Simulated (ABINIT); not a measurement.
# TaAlO4 (Cmmm): a self-consistent loop beyond G0W0, cycle by cycle

Aim: iterate the self-energy on TaAlO4 (Cmmm) and follow the gap from cycle to cycle.

Program: ABINIT 10.8.3. Level of theory: LDA and many-body steps on it, plane waves. Results are calculated unless marked as measured.

## (1) Starting point

Symmetry: Cmmm, No. 65, orthorhombic system. Conventional cell: a = 6.449 Å, b = 6.560 Å, c = 3.014 Å, α = 90.00°, β = 90.00°, γ = 90.00°. Ta has 6 O at 1.99 to 2.00 Å nearest. Nearest to Al lie 6 O at 1.95 to 1.96 Å. O has 2 Al at 1.95 Å and 1 Ta at 1.99 Å nearest. Nearest to O lie 1 Al at 1.96 Å and 2 Ta at 2.00 Å. Farther neighbours and most contacts between anions are not listed.

The cell and positions are those that the Materials Project relaxed with its own functionals (PBE, PBE+U or r2SCAN), kept fixed. Spin-orbit coupling is left out unless a step names it.

## (2) Empty states on the mesh, 2×2×4 mesh, 68 bands

This step: ABINIT 10.8.3; DFT, LDA, plane waves, norm-conserving pseudopotentials.

The sums over transitions need many empty states on a uniform mesh; this step solves for them.

run.abi reads:

```
acell 3*1.0 Angstrom
rprim 
  3.224356000000 -3.279989000000 0.000000000000
  3.224356000000 3.279989000000 0.000000000000
  0.000000000000 0.000000000000 3.013948000000
ntypat 3
znucl 73 13 8
natom 6
typat 1 2 3 3 3 3
xred 
  0.000000000000 0.000000000000 0.000000000000
  0.500000000000 0.500000000000 0.500000000000
  0.691802000000 0.691802000000 0.000000000000
  0.798437000000 0.201563000000 0.500000000000
  0.201563000000 0.798437000000 0.500000000000
  0.308198000000 0.308198000000 0.000000000000
pp_dirpath "pseudos"
pseudos "Ta.upf, Al.upf, O.upf"
ecut 36
ngkpt 2 2 4
nshiftk 1
shiftk 0 0 0
kptopt 1
chksymbreak 0
iscf -2
irdden 1
istwfk *1
nband 68
nbdbuf 6
tolwfr 1e-09
nstep 60
prtvol 0
indata_prefix "in"
outdata_prefix "out"
tmpdata_prefix "tmp"
```

On the command line:

```bash
> OMP_NUM_THREADS=1 mpirun -n 8 abinit run.abi > log
```

Numbers of over 12 decimals in the logs are rounded to 6 here.

The program printed:

```text
.Version 10.8.3 of ABINIT. v10.8.2 released Aug 2026.

 Symmetries : space group Cm m m (# 65); Bravais oC (1-face-center ortho.)
[... echo of the input left out ...]
== DATASET  1 ==================================================================
-   mpi_nproc: 8, omp_nthreads: 1 (-1 if OMP is not activated)
-    --> not optimal distribution: autoparal keyword recommended in input file <--

--- !DatasetInfo
iteration_state: {dtset: 1, }
dimensions: {natom: 6, nkpt: 9, mband: 68, nsppol: 1, nspinor: 1, nspden: 1, mpw: 4468, }
cutoff_energies: {ecut:  36.0, pawecutdg:  -1.0, }
[...]
1.23838    1.32074    1.33832    1.33987    1.35156    1.36787    1.38041    1.42545
   1.43571    1.46140    1.47199    1.51197    1.51946    1.53604    1.58683    1.60461
   1.62092    1.64929    1.69422    1.73285
 prteigrs : prtvol=0 or 1, do not print more k-points.

== END DATASET(S) ==============================================================
================================================================================

 -outvars: echo values of variables after computation  --------
            nband          68
             nkpt           9
          spgroup          65
 [... the other variables as echoed above ...]

 Calculation completed.
```

Elapsed: 19 s, on 8 MPI ranks of Arm Neoverse V1, shared host; peak memory 0.53 GiB.

This step gave:

- gap: 1.715 eV
- k of the valence top: 0, 0, 0
- k of the conduction bottom: 0, 0, 0
- least direct gap: 1.715 eV
- k points computed: 9
- lowest point of the top converged band, above the valence top: 36.19 eV

On this mesh the gap is 1.715 eV.

The density comes from a self-consistent run that is not shown.

## (3) Screening, 2×2×4 mesh, 62 bands, screening to 106.1 eV

The RPA dielectric matrix is built and inverted for each q.

This step: RPA screening on LDA, plane waves, norm-conserving pseudopotentials.

run.abi: that of step 2 with these lines changed.

```diff
@@ -24,10 +24,11 @@
 chksymbreak 0
-iscf -2
-irdden 1
 istwfk *1
-nband 68
-nbdbuf 6
-tolwfr 1e-09
-nstep 60
-prtvol 0
+occopt 1
+irdwfk 1
+optdriver 3
+nband 62
+ecuteps 3.9
+inclvkb 2
+awtr 1
+symchi 1
 indata_prefix "in"
```

The program printed:

```text
.Version 10.8.3 of ABINIT. v10.8.2 released Aug 2026.

 Symmetries : space group Cm m m (# 65); Bravais oC (1-face-center ortho.)
[... echo of the input left out ...]
== DATASET  1 ==================================================================
-   mpi_nproc: 8, omp_nthreads: 1 (-1 if OMP is not activated)

--- !DatasetInfo
iteration_state: {dtset: 1, }
dimensions: {natom: 6, nkpt: 9, mband: 62, nsppol: 1, nspinor: 1, nspden: 1, mpw: 4468, }
cutoff_energies: {ecut:  36.0, pawecutdg:  -1.0, }
electrons: {nelect:   4.00000000E+01, charge:   0.00000000E+00, occopt:   1.00000000E+00, tsmear:   1.00000000E-02, }

 SCREENING: Calculation of the susceptibility and dielectric matrices

 Based on a program developped by R.W. Godby, V. Olevano, G. Onida, and L. Reining.
 Incorporated in ABINIT by V. Olevano, G.-M. Rignanese, and M. Torrent.
.Using double precision arithmetic ; gwpc =  8

[... cell and pseudopotentials left out ...]
--------------------------------------------------------------------------------

 ==== K-mesh for the wavefunctions ====
 Number of points in the irreducible wedge :     9
[... list of points left out ...]
 Together with  8 symmetry operations and time-reversal symmetry
 yields    16 points in the full Brillouin Zone.

 ==== Q-mesh for the screening function ====
 Number of points in the irreducible wedge :     9
[... list of points left out ...]
 Together with  8 symmetry operations and time-reversal symmetry
 yields    16 points in the full Brillouin Zone.

 setmesh: FFT mesh size selected  =    32x   32x   24
          total number of points  =        24576

 vcoul_init : cutoff-mode = AUXILIARY_FUNCTION
 q-points for optical limit:   1
     1)      0.000010    0.000020    0.000030

- screening: taking advantage of time-reversal symmetry
- Maximum band index for partially occupied states nbvw = 20
- Remaining bands to be divided among processors   nbcw = 42
- Number of bands treated by each node ~5

 Number of electrons calculated from density =   40.0000; Expected =   40.0000
 average of density, n =  0.092978
 r_s =    1.3693
 omega_plasma =   29.4135 [eV]

 calculating chi0 at frequencies [eV] :
  1    0.000000E+00    0.000000E+00
  2    0.000000E+00    2.941350E+01

--------------------------------------------------------------------------------
  q-point number  1        q = ( 0.000000, 0.000000, 0.000000) [r.l.u.]
--------------------------------------------------------------------------------
[... chi0 elements left out ...]
 For q-point:  0.000010 0.000020 0.000030
  dielectric constant =   5.4722
  dielectric constant without local fields =   5.8556

  Average fulfillment of the sum rule on Im[epsilon] for q-point    1 :     43.98  [%]
[... wings left out ...]
  q-point number  2        q = ( 0.500000, 0.000000, 0.000000) [r.l.u.]
--------------------------------------------------------------------------------
[... chi0 elements left out ...]
  Average fulfillment of the sum rule on Im[epsilon] for q-point    2 :     56.98  [%]

 [... 7 further q-points ...]
```

It took 14 s on 8 MPI ranks; peak memory 1.4 GiB.

This step gave:

| Property | Result |
| --- | --- |
| ε∞ with local fields, on this mesh, along the program's q direction | 5.472 |
| the same without local fields | 5.856 |
| plasma frequency | 29.41 eV |
| plane waves in the screening matrix | 161 |

Local fields lower ε∞ by 7 %. On a Γ-centred mesh this coarse the value itself is usually too large, while a short band sum pulls it down.

## (4) G0W0

The self-energy is evaluated for the states that the input lists, and the levels follow from it, in one-shot runs by the linearised quasiparticle equation.

This step: G0W0 on LDA, plane waves, norm-conserving pseudopotentials.

run.abi: that of step 3 with these lines changed.

```diff
@@ -27,8 +27,15 @@
 irdwfk 1
-optdriver 3
+optdriver 4
 nband 62
+gwcalctyp 0
+ecutsigx 36
+symsigma 1
+nkptgw 1
+kptgw 
+  0.0000000000 0.0000000000 0.0000000000
+bdgw 
+  19 22
 ecuteps 3.9
-inclvkb 2
-awtr 1
-symchi 1
+irdscr 1
+ppmodel 1
 indata_prefix "in"
```

The program printed:

```text
.Version 10.8.3 of ABINIT. v10.8.2 released Aug 2026.

 Symmetries : space group Cm m m (# 65); Bravais oC (1-face-center ortho.)
[... echo of the input left out ...]
== DATASET  1 ==================================================================
-   mpi_nproc: 8, omp_nthreads: 1 (-1 if OMP is not activated)

--- !DatasetInfo
iteration_state: {dtset: 1, }
dimensions: {natom: 6, nkpt: 9, mband: 62, nsppol: 1, nspinor: 1, nspden: 1, mpw: 4468, }
cutoff_energies: {ecut:  36.0, pawecutdg:  -1.0, }
electrons: {nelect:   4.00000000E+01, charge:   0.00000000E+00, occopt:   1.00000000E+00, tsmear:   1.00000000E-02, }

 SIGMA: Calculation of the GW corrections

 Based on a program developped by R.W. Godby, V. Olevano, G. Onida, and L. Reining.
 Incorporated in ABINIT by V. Olevano, G.-M. Rignanese, and M. Torrent.
.Using double precision arithmetic ; gwpc =  8

[... cell and pseudopotentials left out ...]
--------------------------------------------------------------------------------

 ==== K-mesh for the wavefunctions ====
 Number of points in the irreducible wedge :     9
[... list of points left out ...]
 Together with  8 symmetry operations and time-reversal symmetry
 yields    16 points in the full Brillouin Zone.

 ==== Q-mesh for screening function ====
 Number of points in the irreducible wedge :     9
[... list of points left out ...]
 Together with  8 symmetry operations and time-reversal symmetry
 yields    16 points in the full Brillouin Zone.

 vcoul_init : cutoff-mode = AUXILIARY_FUNCTION
 q-points for optical limit:   1
     1)      0.000010    0.000020    0.000030
 setmesh: FFT mesh size selected  =    48x   48x   32
          total number of points  =        73728

 Number of electrons calculated from density =   40.0000; Expected =   40.0000
 average of density, n =  0.092978
 r_s =    1.3693
 omega_plasma =   29.4135 [eV]

 === KS Band Gaps ===
  >>>> For spin  1
   Minimum direct gap =   1.7152 [eV], located at k-point      :   0.0000  0.0000  0.0000
   Fundamental gap    =   1.7152 [eV], Top of valence bands at :   0.0000  0.0000  0.0000
                                       Bottom of conduction at :   0.0000  0.0000  0.0000
 SIGMA fundamental parameters:
 PLASMON POLE MODEL  1
 number of plane-waves for SigmaX                 4431
 number of plane-waves for SigmaC and W            161
 number of plane-waves for wavefunctions          4431
 number of bands                                    62
 number of independent spin polarizations            1
 number of spinorial components                      1
 number of k-points in IBZ                           9
 number of q-points in IBZ                           9
 number of symmetry operations                       8
 number of k-points in BZ                           16
 number of q-points in BZ                           16
 number of frequencies for dSigma/dE                 9
 frequency step for dSigma/dE [eV]                0.25
 number of omega for Sigma on real axis              0
 max omega for Sigma on real axis  [eV]           0.00
 zcut for avoiding poles [eV]                     0.10

 EPSILON^-1 parameters (SCR file):
 dimension of the eps^-1 matrix on file            161
 dimension of the eps^-1 matrix used               161
 number of plane-waves for wavefunctions          4431
 number of bands                                    62
 number of q-points in IBZ                           9
 number of frequencies                               2
 number of real frequencies                          1
 number of imag frequencies                          1

 matrix elements of self-energy operator (all in [eV])

 Perturbative Calculation

--- !SelfEnergy_ee
iteration_state: {dtset: 1, }
kpoint     : [   0.000,    0.000,    0.000, ]
spin       : 1
KS_gap     :    1.715
QP_gap     :    3.639
Delta_QP_KS:    1.924
data: !SigmaeeData |
     Band     E0 <VxcDFT>   SigX SigC(E0)      Z dSigC/dE  Sig(E)    E-E0       E
       19   5.090 -20.555 -25.782   5.120   0.792  -0.263 -20.639  -0.084   5.005
       20   5.606 -20.128 -25.365   5.249   0.784  -0.276 -20.118   0.009   5.615
       21   7.321 -15.462  -9.539  -3.588   0.828  -0.208 -13.528   1.934   9.255
       22   9.624 -17.052 -10.495  -3.849   0.819  -0.221 -14.835   2.217  11.841

== END DATASET(S) ==============================================================
================================================================================

 -outvars: echo values of variables after computation  --------
           etotal      0.0000000000E+00
            nband          62
             nkpt           9
          spgroup          65
 [... the other variables as echoed above ...]

 Calculation completed.
```

Run time: 3.8 s. Hardware: 8 MPI ranks; peak memory 0.75 GiB.

This step gave:

* G0W0 gap on the points computed: 3.640 eV
* starting gap on the mesh: 1.715 eV
* k of the valence top: 0, 0, 0
* k of the conduction bottom: 0, 0, 0
* Z at the valence top: 0.784
* Z at the conduction bottom: 0.828
* least direct G0W0 gap on the computed points: 3.640 eV

The gap on the mesh goes from 1.72 eV to 3.64 eV, a correction of +1.92 eV.

## (5) evGW0, cycle 1

This step: evGW0 on LDA, plane waves, norm-conserving pseudopotentials.

run.abi: that of step 4 with these lines changed.

```diff
@@ -29,10 +29,26 @@
 nband 62
-gwcalctyp 0
+gwcalctyp 10
 ecutsigx 36
 symsigma 1
-nkptgw 1
+nkptgw 9
 kptgw 
   0.0000000000 0.0000000000 0.0000000000
+  0.5000000000 0.0000000000 0.0000000000
+  0.5000000000 0.5000000000 0.0000000000
+  0.0000000000 0.0000000000 0.2500000000
+  0.5000000000 0.0000000000 0.2500000000
+  0.5000000000 0.5000000000 0.2500000000
+  0.0000000000 0.0000000000 0.5000000000
+  0.5000000000 0.0000000000 0.5000000000
+  0.5000000000 0.5000000000 0.5000000000
 bdgw 
-  19 22
+  9 25
+  9 25
+  9 25
+  9 25
+  9 25
+  9 25
+  9 25
+  9 25
+  9 25
 ecuteps 3.9
```

The program printed:

```text
.Version 10.8.3 of ABINIT. v10.8.2 released Aug 2026.

 Symmetries : space group Cm m m (# 65); Bravais oC (1-face-center ortho.)
[... echo of the input left out ...]
== DATASET  1 ==================================================================
-   mpi_nproc: 8, omp_nthreads: 1 (-1 if OMP is not activated)

--- !DatasetInfo
iteration_state: {dtset: 1, }
dimensions: {natom: 6, nkpt: 9, mband: 62, nsppol: 1, nspinor: 1, nspden: 1, mpw: 4468, }
cutoff_energies: {ecut:  36.0, pawecutdg:  -1.0, }
electrons: {nelect:   4.00000000E+01, charge:   0.00000000E+00, occopt:   1.00000000E+00, tsmear:   1.00000000E-02, }

 SIGMA: Calculation of the GW corrections

 Based on a program developped by R.W. Godby, V. Olevano, G. Onida, and L. Reining.
 Incorporated in ABINIT by V. Olevano, G.-M. Rignanese, and M. Torrent.
.Using double precision arithmetic ; gwpc =  8

[... cell and pseudopotentials left out ...]
--------------------------------------------------------------------------------

 ==== K-mesh for the wavefunctions ====
 Number of points in the irreducible wedge :     9
[... list of points left out ...]
 Together with  8 symmetry operations and time-reversal symmetry
 yields    16 points in the full Brillouin Zone.

 ==== Q-mesh for screening function ====
 Number of points in the irreducible wedge :     9
[... list of points left out ...]
 Together with  8 symmetry operations and time-reversal symmetry
 yields    16 points in the full Brillouin Zone.

 vcoul_init : cutoff-mode = AUXILIARY_FUNCTION
 q-points for optical limit:   1
     1)      0.000010    0.000020    0.000030
 setmesh: FFT mesh size selected  =    48x   48x   32
          total number of points  =        73728

 Number of electrons calculated from density =   40.0000; Expected =   40.0000
[...]
spin       : 1
KS_gap     :    4.170
QP_gap     :    6.386
Delta_QP_KS:    2.217
data: !SigmaeeData |
     Band     E_DFT   <VxcDFT>   E(N-1)  <Hhartree>   SigX  SigC[E(N-1)]    Z     dSigC/dE  Sig[E(N)]  DeltaE  E(N)_pert E(N)_diago
[...]
--- !SelfEnergy_ee
iteration_state: {dtset: 1, }
kpoint     : [   0.500,    0.500,    0.500, ]
spin       : 1
KS_gap     :    3.959
QP_gap     :    6.079
Delta_QP_KS:    2.120
data: !SigmaeeData |
     Band     E_DFT   <VxcDFT>   E(N-1)  <Hhartree>   SigX  SigC[E(N-1)]    Z     dSigC/dE  Sig[E(N)]  DeltaE  E(N)_pert E(N)_diago
[...]
24    13.714   -16.942    13.714    30.656   -10.352    -3.991     0.826    -0.211   -14.796     2.146    15.860    16.314
       25    14.467   -12.623    14.467    27.091    -6.616    -4.088     0.831    -0.203   -11.028     1.595    16.062    16.387

 New Fermi energy :        2.806512E-01 Ha ,    7.636909E+00 eV

 === QP Band Gaps ===
  >>>> For spin  1
   Minimum direct gap =   4.0384 [eV], located at k-point      :   0.0000  0.0000  0.0000
   Fundamental gap    =   4.0384 [eV], Top of valence bands at :   0.0000  0.0000  0.0000
                                       Bottom of conduction at :   0.0000  0.0000  0.0000

 writing QP data on file : out_QPS

 Convergence of QP corrections
 >>>>> For spin  1 <<<<<
.  kptgw no:  1; Maximum DeltaE = (  -0.311   0.001) for band index: 15
.  kptgw no:  2; Maximum DeltaE = (  -0.348   0.002) for band index: 14
.  kptgw no:  3; Maximum DeltaE = (  -0.216  -0.000) for band index: 17
[...]
.  kptgw no:  8; Maximum DeltaE = (  -0.191   0.000) for band index: 17
.  kptgw no:  9; Maximum DeltaE = (  -0.218  -0.000) for band index: 15

== END DATASET(S) ==============================================================
================================================================================

 -outvars: echo values of variables after computation  --------
           etotal      0.0000000000E+00
            nband          62
             nkpt           9
          spgroup          65
 [... the other variables as echoed above ...]

 Calculation completed.
```

Elapsed: 29 s, on 8 MPI ranks; peak memory 2.4 GiB.

This step gave:

| Property | Result |
| --- | --- |
| quasiparticle gap on the mesh | 4.038 eV |
| gap of the density functional on the mesh | 1.715 eV |
| k of the valence top | 0, 0, 0 |
| k of the conduction bottom | 0, 0, 0 |
| Z at the valence top | 0.784 |
| Z at the conduction bottom | 0.828 |
| least direct quasiparticle gap on the computed points | 4.038 eV |

Against G0W0 in ABINIT (2×2×4 mesh, 62 bands, screening to 106.1 eV, Godby-Needs plasmon pole), the gap moves by +0.398 eV. This first cycle still uses the starting levels; it takes the full correction, at all points of the mesh, and its linearised value is 3.640 eV.

## (6) evGW0, cycle 2

The corrected levels of the last cycle go back in.

run.abi: that of step 5 with these lines changed.

```diff
@@ -56,2 +56,3 @@
 ppmodel 1
+irdqps 1
 indata_prefix "in"
```

The program printed:

```text
.Version 10.8.3 of ABINIT. v10.8.2 released Aug 2026.

 Symmetries : space group Cm m m (# 65); Bravais oC (1-face-center ortho.)
[... echo of the input left out ...]
== DATASET  1 ==================================================================
-   mpi_nproc: 8, omp_nthreads: 1 (-1 if OMP is not activated)

--- !DatasetInfo
iteration_state: {dtset: 1, }
dimensions: {natom: 6, nkpt: 9, mband: 62, nsppol: 1, nspinor: 1, nspden: 1, mpw: 4468, }
cutoff_energies: {ecut:  36.0, pawecutdg:  -1.0, }
[...]
.  kptgw no:  3; Maximum DeltaE = (   0.013  -0.000) for band index: 17
[...]
.  kptgw no:  8; Maximum DeltaE = (   0.016   0.000) for band index: 17
.  kptgw no:  9; Maximum DeltaE = (   0.014  -0.000) for band index: 17

== END DATASET(S) ==============================================================
================================================================================

 -outvars: echo values of variables after computation  --------
           etotal      0.0000000000E+00
            nband          62
             nkpt           9
          spgroup          65
 [... the other variables as echoed above ...]

 Calculation completed.
```

It took 29 s on 8 MPI ranks; peak memory 2.4 GiB; 3.8 min of CPU time.

This step gave:

```
quasiparticle gap on the mesh                         : 3.919 eV
gap of the density functional on the mesh             : 1.715 eV
k of the valence top                                  : 0, 0, 0
k of the conduction bottom                            : 0, 0, 0
least direct quasiparticle gap on the computed points : 3.919 eV
```

Against the cycle before, the gap moves by −0.119 eV.

(Part 1 of 3 ends here.)

[Paths, hosts, dates, memory and timing lines, banners, echoed tables and standing remarks are left out of the program output.]

[Logs are printed without paths, hosts, clocks, repeated set-up lines and the standing remarks that a program may print on its own settings, such as how far it seeks lower states.]

[Runs of the session that timed out or met a known fault of the program may be left out.]

[Hosts, paths, dates, database ids (printed as entryN), source tags and the programs' standing remarks are cut or masked in the printed files.]

[G0W0 gaps are taken among the corrected bands and points alone; a level outside them can change the order at an edge.]

[Where the unnamed code stands beside ABINIT at settings called matched, ABINIT's density can come from a denser mesh and the files from another edition; pairs whose starting gaps differed by over 0.03 eV were left out, so agreement reads better than it is.]
